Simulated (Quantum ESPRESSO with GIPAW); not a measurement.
# Strain and the 11B shielding in BP

GIPAW runs (PBEsol, plane-wave PAW from pslibrary 1.0.0 recipes, cutoffs 55 and 330 Ry, one 12×12×7 mesh for all shielding runs; Quantum ESPRESSO with GIPAW, a patched development version; no spin-orbit coupling, no macroscopic shape term) on BP, space group P6_3mc before straining. The cell below is strained along the z axis of the cell given, with the other two held, and the atoms are relaxed in pw.x at each strain, zero included.

```xyz
4
Lattice="3.1883 0.0000 0.0000 -1.5942 2.7612 0.0000 0.0000 0.0000 5.2901" Properties=species:S:1:pos:R:3 pbc="T T T"
P     0.0000    1.8408    1.9816
P     1.5942    0.9204    4.6267
B     0.0000    1.8408    0.0022
B     1.5942    0.9204    2.6472
```

The cell is a computed entry of the Materials Project; it need not be the form that is stable at ambient conditions.

The bonds are those of B (atom 3; BP4). One row is withheld.

```
strain (%)  mean bond (Å)  σ_iso P (ppm)  σ_iso B (ppm)  span B (ppm)
        -2         1.9497              ?              ?             ?
      -1.5         1.9530         451.78         133.17           5.1
        -1         1.9563         451.83         132.50           5.8
         0         1.9629         451.44         131.09           7.5
      +0.5         1.9663         450.99         130.33           8.3
        +1         1.9696         450.40         129.56           9.3
        +2         1.9763         448.71         127.92          11.2
```

**Task.** Fit σ_iso of B against strain, judge whether a straight line is enough, and predict the withheld row at -2 %.

1. With n = 6: Σx = 1.000, Σy = 784.57, Σx² = 8.5000, Σxy = 118.310.

2. Slope b = (nΣxy − ΣxΣy)/(nΣx² − (Σx)²) = -1.49 ppm per %, intercept a = (Σy − bΣx)/n = 131.01 ppm.

3. Residuals (run less line), in the order of the table: -0.08, -0.00, +0.08, +0.07, +0.04, -0.10 ppm. They bend in one sense; the largest is 1.9 % of the range of σ, so a line serves for most purposes and a parabola takes up the rest: σ = 131.09 − 1.472 x − 0.055 x², with residuals of 0.01 ppm or less.

4. At -2 % (outside the fitted range) the line gives 134.00 ppm and the parabola 133.81 ppm.

5. The run gives:

```csv
strain (%),mean bond (Å),σ_iso P (ppm),σ_iso B (ppm),span B (ppm)
-2,1.9497,451.56,133.80,4.4
```

Prediction less run: the line misses by +0.20 ppm, the parabola by +0.01 ppm. By the parabola, a strain of +1 % changes σ of B by -1.53 ppm and one of −1 % by +1.42 ppm; the mean slope is -1.49 ppm per %, or 2.2 ppm for 0.01 Å of mean bond length. The shift moves the opposite way, scaled by the slope of a reference line. Over the table σ of P goes from 451.56 to 448.71 ppm, not steadily. Zero strain is the database's lattice with relaxed atoms, not this functional's rest cell, and neither cutoff nor mesh was tested for the slopes. The omitted shape term, common to all sites, changes with strain too. This build of gipaw.x prints that it is not audited and that its numbers are no references by themselves. The relaxations ran on cheaper settings and stop at small residual forces, which adds noise that small residuals can't be told from. 11B is quadrupolar, so a real line also moves with the field gradient, which is not computed here.

Wall times in the study that this comes from, which may hold more runs than are used here (PBEsol, BP, 4 atoms, k-mesh 12×12×7, cutoff 55 Ry), all on 4 MPI ranks of Arm Neoverse V1, shared host:

| program | run | runs | wall time |
| --- | --- | --- | --- |
| Quantum ESPRESSO's pw.x | SCF | 7 | 14 to 15 s each |
| Quantum ESPRESSO's gipaw.x | NMR shieldings | 7 | 2.3 to 2.5 min each |

Each time is that of one step. Some steps read the files of earlier runs, which need not all be listed here.

[Banner, clock, file and message-heading lines were taken out of the pw.x and gipaw.x logs.]

[Logs are printed without paths, hosts, clocks, repeated set-up lines and the standing remarks that a program may print on its own settings, such as how far it seeks lower states.]

[Hosts, paths, dates, database ids (printed as entryN), source tags and the programs' standing remarks are cut or masked in the printed files.]

[This study's Quantum ESPRESSO runs used a patched development version (8.0dev).]
